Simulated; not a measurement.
## Starting-point dependence of the GW gap of SnS2 (I-42d)

Aim: G0W0 for SnS2 (I-42d) on several starting functionals, at one mesh, band count and screening cutoff.

Method: G0W0 on several functionals, plane waves, PAW.

### Step 1. The structure

Symmetry: I-42d, No. 122, tetragonal system. Conventional cell: a = 5.926 Å, b = 5.926 Å, c = 9.822 Å, α = 90.00°, β = 90.00°, γ = 90.00°. Nearest to Sn lie 4 S at 2.41 Å. Nearest to S lie 2 Sn at 2.41 Å. Farther neighbours and most contacts between anions are not listed.

The cell and positions are those that the Materials Project relaxed with its own functionals (PBE, PBE+U or r2SCAN), kept fixed. This is not the form that SnS2 usually takes at ambient conditions.

### Step 2. G0W0 on LDA

Now the one-shot GW correction: screening in the RPA, then the self-energy of the levels asked for. This step takes PAW set soft_1 files.

This step: G0W0 on LDA, plane waves, PAW; PAW set soft_1.

Input file input.yaml:

```yaml
crystal:
  lattice:
    - [-2.9632485248, 2.9632485248, 4.9111193577]
    - [2.9632485248, -2.9632485248, 4.9111193577]
    - [2.9632485248, 2.9632485248, -4.9111193577]
  atoms:
    - { symbol: Sn, position: [0.75, 0.25, 0.5] }
    - { symbol: Sn, position: [0.0, 0.0, 0.0] }
    - { symbol: S, position: [0.875, 0.880262, 0.505262] }
    - { symbol: S, position: [0.119738, 0.625, 0.994738] }
    - { symbol: S, position: [0.375, 0.369738, 0.494738] }
    - { symbol: S, position: [0.630262, 0.125, 0.005262] }
kpoints:
  mp_grid: { grid: [4, 4, 4] }
hamiltonian:
  xc: lda
  pseudopotentials: { kind: paw, paw: { folder: soft_1 }, xc_functional: pbe }
scf:
  occupations: { method: fixed }
gw:
  n_empty_bands: 476
  ecut_chi: 114
  qp_bands: [v2, c2]
  qp_kpoints: band_edges
  screening: { model: contour_deformation }
```

On the command line:

```bash
$ dft run input.yaml --threads 2 --pin off --max-ram 73728MiB --backend cuda --events-out ev --progress --plain --runs-dir out --devices 1 --max-vram 13GiB
```

Numbers of over 12 decimals in the logs are rounded to 6 here.

Output:

```text
GPUs: using 1 of 1 available (devices: 1).
Engine: dft, x86_64-unknown-linux-gnu
Pseudopotentials: kind: paw
Pseudopotential: Sn, paw, valence charge 14, recommended cutoff 420 eV (normal), soft_1/Sn.paw
Pseudopotential: S, paw, valence charge 6, recommended cutoff 420 eV (normal), soft_1/S.paw
Functional definition: SPW92
  exchange = slater_x
  correlation = pw_c
device memory: the entry about to start is reckoned to put 1.5 GiB on a device that reports 37.3 GiB free (of which the cap on the GPU budget leaves the run 13.0 GiB)
GPU FFT provider: cuFFT
GPU libraries: cuBLAS 13.8.2, cuFFT 12.4.0, cuSOLVER 12.3.4
Crystal: 6 atoms, lattice volume = 172.495 Å³
Basis set: ecut = 420 eV, 3365 PW (Γ)
Bands: 32, of which v1, the nominal top of the filled ones, is band 26 counted from 1 (25 counted from 0)
Symmetry: 8 space group operations
Space group: I-42d (ITA 122), of the structure as read, at distance tolerance 5.6e-5 Å
k-points: 13 of 64 (time reversal used)
Non-local potential: Sn, projectors of the file, l = 0: 2, l = 1: 2, l = 2: 2, l = 3: 1
Non-local potential: S, projectors of the file, l = 0: 2, l = 1: 2, l = 2: 1
PAW form: soft (Blöchl's): semilocal exchange-correlation on the pseudo side does not see the compensation charge
PAW frozen core: Sn, regenerated for the run's functional, and the local potential with it (the file was generated under x = pbe(κ = 0.804, μ = 0.219515), c = pbe(β = 0.066725))
PAW frozen core: S, regenerated for the run's functional, and the local potential with it (the file was generated under x = pbe(κ = 0.804, μ = 0.219515), c = pbe(β = 0.066725))
PAW one-centre angular grid: Sn, 590 points (default); XC on 64 Gauss nodes
PAW one-centre angular grid: S, 110 points (default); XC on 64 Gauss nodes
Initial density: superposition of atomic densities (chi_scale 0.1, normalization cell, long waves kept (reshape's long-wave potential 0.02 eV rms))
Initial wavefunctions: pseudopotential atomic-orbital guess
GPU buffer pool allocated for 91125 grid points (all kernels)
GPU transforms: local potential and band sums: pruned to the plane-wave sphere, on 45×45×45
Functional: x = slater, c = lda
SCF iter   1: F=—  HF=-15239.300609 eV  |F-HF|=—  |Δ(HF+E_count)|=         —  Δρ=2.85e-2  dr2=1.44e0  ethr=3.10e-3  ⟨swp⟩=5.0  Hψ=1775  notcnv=0  defer=23
preconditioner: auto → Resta (q_TF=auto, 2.234 Å⁻¹)  ε∞=4.2  [insulator: Δε(μ)=1.842 eV  Ē_g=8.959 eV  n_scr=34 (ndim 8)  ℏωp=16.0 eV  f_vac=0.012  ε∞_Penn≈4.2]
SCF iter   2: F=—  HF=-15238.912902 eV  |F-HF|=—  |Δ(HF+E_count)|=   3.88e-1  Δρ=1.51e-2  dr2=3.86e-1  ethr=2.77e-3  ⟨swp⟩=2.0  Hψ=542  notcnv=0  defer=44
SCF iter   3: F=—  HF=-15238.806538 eV  |F-HF|=—  |Δ(HF+E_count)|=   1.06e-1  Δρ=2.35e-3  dr2=1.28e-2  ethr=7.43e-4  ⟨swp⟩=2.5  Hψ=586  notcnv=0  defer=52
SCF iter   4: F=—  HF=-15238.805951 eV  |F-HF|=—  |Δ(HF+E_count)|=   5.87e-4  Δρ=7.40e-4  dr2=1.13e-3  ethr=2.46e-5  ⟨swp⟩=2.6  Hψ=639  notcnv=0  defer=52
SCF iter   5: F=—  HF=-15238.806305 eV  |F-HF|=—  |Δ(HF+E_count)|=   3.54e-4  Δρ=2.72e-4  dr2=1.16e-4  ethr=2.17e-6  ⟨swp⟩=2.0  Hψ=767  notcnv=0  defer=52
SCF iter   6: F=—  HF=-15238.806303 eV  |F-HF|=—  |Δ(HF+E_count)|=   1.95e-6  Δρ=7.71e-5  dr2=1.44e-5  ethr=2.23e-7  ⟨swp⟩=2.1  Hψ=694  notcnv=0  defer=52
SCF iter   7: F=—  HF=-15238.806307 eV  |F-HF|=—  |Δ(HF+E_count)|=   4.03e-6  Δρ=2.17e-5  dr2=1.14e-6  ethr=2.77e-8  ⟨swp⟩=2.0  Hψ=752  notcnv=0  defer=31
SCF iter   8: F=-15238.806307 eV  HF=-15238.806307 eV  |F-HF|=1.62e-8  |Δ(HF+E_count)|=   1.11e-7  Δρ=4.93e-6  dr2=4.93e-8  ethr=1.92e-10  ⟨swp⟩=11.2  Hψ=2199  notcnv=0
SCF 1 converged in 8 iterations: F = -15238.806307 eV  dr2 = 4.93e-8
  greatest PAW one-centre occupation: 0.993 electrons in one spin orbital (limit 2), on the Sn atom at site 0 (counted from 0), in its partial waves of l = 2
device memory: the entry about to start is reckoned to put 1.6 GiB (of the 1.7 GiB reckoned in all, the device holds 0.1 GiB already) on a device that reports 37.2 GiB free (of which the cap on the GPU budget leaves the run 12.9 GiB)
NSCF: frozen V_eff on 13 k-points, pencils in batches of 32, up to order 128
the band table was solved once the SCF had ended and its energy, with any forces and stress, was formed, with the checks that follow a solve (1904 applications of the Hamiltonian). They found nothing against the state; the energy, forces and stress were not computed again (output.eigenvalues in the input reference)
device memory: the entry about to start is reckoned to put 4.8 GiB on a device that reports 37.3 GiB free (of which the cap on the GPU budget leaves the run 13.0 GiB)
NSCF: frozen V_eff on 13 k-points
G₀W₀ screening: q 1/13
[... further progress lines ...]
device memory: the entry about to start is reckoned to put 0.8 GiB on a device that reports 46.1 GiB free (of which the cap on the GPU budget leaves the run 13.0 GiB)
NSCF: frozen V_eff on 1 k-points
device memory: the entry about to start is reckoned to put 0.8 GiB on a device that reports 46.0 GiB free (of which the cap on the GPU budget leaves the run 13.0 GiB)
NSCF: frozen V_eff on 1 k-points
SCF converged after 8 iterations
Free energy (F): -15238.806307 eV
Harris-Foulkes:  -15238.806307 eV  (|F-HF|=1.62e-8)
Internal energy: -15238.806307 eV  (E = F + TS)
E sigma→0 (E₀):  -15238.806307 eV
Fermi energy:    3.550109 eV
--- Per-component energies (eV) ---
  E_band       = -387.626624
  E_kinetic    = 756.813971
  E_local      = -3917.714705  (includes V_loc(G=0)·N_el)
  E_nonlocal   = 442.925953
  E_hartree    = 1757.703097
  E_xc         = -597.801161
  E_vxc        = -487.827932  (∫ρ·V_xc dr)
  E_paw        = -10761.956038  (= ΣΔE_a)
  E_vpaw       = -697.230592  (= ΣTr[D̂ρ^β])
  E_aug_tail   = 0.000562  (compensation charges beyond the density's cutoff)
  E_ewald      = -2920.240559
  E_core_change = 1.462573  (= ΣΔE_core)
  E_smearing   = -0.000000  (= −TS)
  E_closure    = 0.000000  (closes the sum)
  Σ components = -15238.806307   (vs F -15238.806307, Δ=0.00e0)
--- Band table (eV; the first three rows and the last of 13) ---
  k-point 0: bands = [... 22 lower, 2.1501, 3.2847, 3.2847, 3.5501, 5.2632, 6.4729, 6.7026, 8.6523, ... 2 higher]
  k-point 1: bands = [... 22 lower, 2.5171, 2.9135, 3.1152, 3.2363, 5.9912, 6.4665, 7.4413, 8.2277, ... 2 higher]
  k-point 2: bands = [... 22 lower, 2.9124, 2.9124, 3.3698, 3.3698, 5.9165, 5.9165, 7.9534, 7.9534, ... 2 higher]
  k-point 12: bands = [... 22 lower, 2.0807, 2.0807, 3.1747, 3.1747, 6.0712, 6.0712, 6.8146, 6.8146, ... 2 higher]
--- G₀W₀: contour deformation, 6 samples at zero and on the imaginary axis and 2 off it, 64 q-points, 476 empty bands' worth ---
  eigenvalues of the whole cell's RPA ε∞ on this k-mesh (on a slab, of 1 + 4πα/V) = 5.3681, 5.3681, 5.8477; static W/v taken at q = 0 is 0.181131
  bands read: the sum over 502 bands ends inside a degenerate multiplet in 1 slot, whose members it reads at an even weight; the widest, k=8: bands 502 to 503 (counted from 1) at 1/2 each
  gw.qp_kpoints: band_edges: 13 of 13 stored k-points solved, in 1 pass; an edge of the gap read off the rows below is read off those points alone
    ik  band        ε_KS         Σx   Σc(E_QP)       V_xc       Z   E_QP_lin       E_QP  E_QP is
     0    25      3.2847   -18.1070     2.0983   -15.4136  0.7278     2.6811     2.6896  root
     0    26      3.5501   -18.3337     2.1094   -15.6308  0.7301     2.9486     2.9566  root
     0    27      5.2632   -10.2522    -3.4407   -14.3330  0.7681     5.9092     5.9034  root
     0    28      6.4729    -9.7380    -3.9578   -14.4477  0.7575     7.2368     7.2246  root
     1    25      3.1152   -17.6658     2.3259   -14.7138  0.7224     2.4784     2.4893  root
     1    26      3.2363   -17.9157     2.2879   -14.9941  0.7237     2.5921     2.6027  root
     1    27      5.9912   -11.3704    -3.7171   -15.8047  0.7531     6.7180     6.7084  root
     1    28      6.4665   -10.2317    -3.9728   -14.9651  0.7567     7.2394     7.2270  root
     2    25      3.3698   -18.0534     2.4047   -14.9957  0.7230     2.7056     2.7169  root
     2    26      3.3698   -18.0534     2.4047   -14.9957  0.7230     2.7056     2.7169  root
     2    27      5.9165   -10.5517    -3.7421   -15.0280  0.7621     6.6604     6.6508  root
     2    28      5.9165   -10.5517    -3.7421   -15.0280  0.7621     6.6604     6.6508  root
     3    25      3.1833   -17.8925     2.2578   -15.0133  0.7245     2.5520     2.5620  root
     3    26      3.4101   -18.0888     2.1898   -15.2874  0.7270     2.7894     2.7986  root
     3    27      5.8782   -11.2513    -3.6400   -15.5867  0.7558     6.5821     6.5736  root
     3    28      6.5368   -10.3758    -4.0175   -15.1682  0.7539     7.3251     7.3117  root
     4    25      3.1329   -17.8224     2.4055   -14.7726  0.7209     2.4771     2.4886  root
     4    26      3.3538   -17.9397     2.3967   -14.8903  0.7226     2.6897     2.7011  root
     4    27      6.0390   -11.0608    -3.7889   -15.5933  0.7561     6.7931     6.7826  root
     4    28      6.2708   -10.7591    -3.9396   -15.4710  0.7571     7.0554     7.0431  root
     5    25      3.0815   -17.8408     2.5062   -14.6729  0.7181     2.4073     2.4199  root
     5    26      3.3258   -17.8103     2.4068   -14.7483  0.7219     2.6591     2.6708  root
     5    27      6.2389   -11.3999    -3.9528   -16.1296  0.7497     7.0287     7.0157  root
     5    28      6.4792   -10.7093    -4.0852   -15.5908  0.7551     7.2897     7.2755  root
[...]
11    25      3.2302   -17.8150     2.4799   -14.6748  0.7201     2.5576     2.5699  root
    11    26      3.2302   -17.8150     2.4799   -14.6748  0.7201     2.5576     2.5699  root
    11    27      6.1733   -10.9338    -3.8765   -15.5754  0.7574     6.9499     6.9382  root
    11    28      6.1733   -10.9338    -3.8765   -15.5754  0.7574     6.9499     6.9382  root
    12    25      3.1747   -17.8362     2.5781   -14.5807  0.7174     2.4842     2.4974  root
    12    26      3.1747   -17.8362     2.5781   -14.5807  0.7174     2.4842     2.4974  root
    12    27      6.0712   -10.4315    -3.8816   -15.0910  0.7630     6.8606     6.8490  root
    12    28      6.0712   -10.4315    -3.8816   -15.0910  0.7630     6.8606     6.8490  root
```

Run time: 50 s. Hardware: 1 × NVIDIA H100 80GB HBM3 (shared by 6 runs) with 2 threads of AMD EPYC 7R13 (Zen 3), shared host; peak memory 2 GiB.

The column dr2 measures how far the density is from self-consistency, as an energy; F and HF (Harris–Foulkes) agree once it is small.

This step gave:

* bands summed: 502
* RPA ε∞ on this mesh (eigenvalues): 5.368, 5.368, 5.848
* plane waves in the screening matrix: 485
* q-points in the mesh: 64
* G0W0 gap on the mesh: 2.947 eV
* k of the valence top: 0, 0, 0
* k of the conduction bottom: 0, 0, 0
* starting gap on the mesh: 1.713 eV
* Z at the valence top: 0.7301
* Z at the conduction bottom: 0.7681
* least direct G0W0 gap on the computed points: 2.947 eV

The gap on the mesh goes from 1.71 eV to 2.95 eV, a correction of +1.23 eV. Between the two edge states, bare exchange in place of the xc potential would open the gap by 6.78 eV, and correlation takes back 5.55 eV.

(Part 1 of 2 ends here.)

[Paths, hosts, dates, memory and timing lines, banners, echoed tables and standing remarks are left out of the program output.]

[Logs are printed without paths, hosts, clocks, repeated set-up lines and the standing remarks that a program may print on its own settings, such as how far it seeks lower states.]

[Runs of the session that timed out or met a known fault of the program may be left out.]

[Cells called generated may have been cut or substituted from an entry of the Crystallography Open Database or the Materials Project.]

[Hosts, paths, dates, database ids (printed as entryN), source tags and the programs' standing remarks are cut or masked in the printed files.]
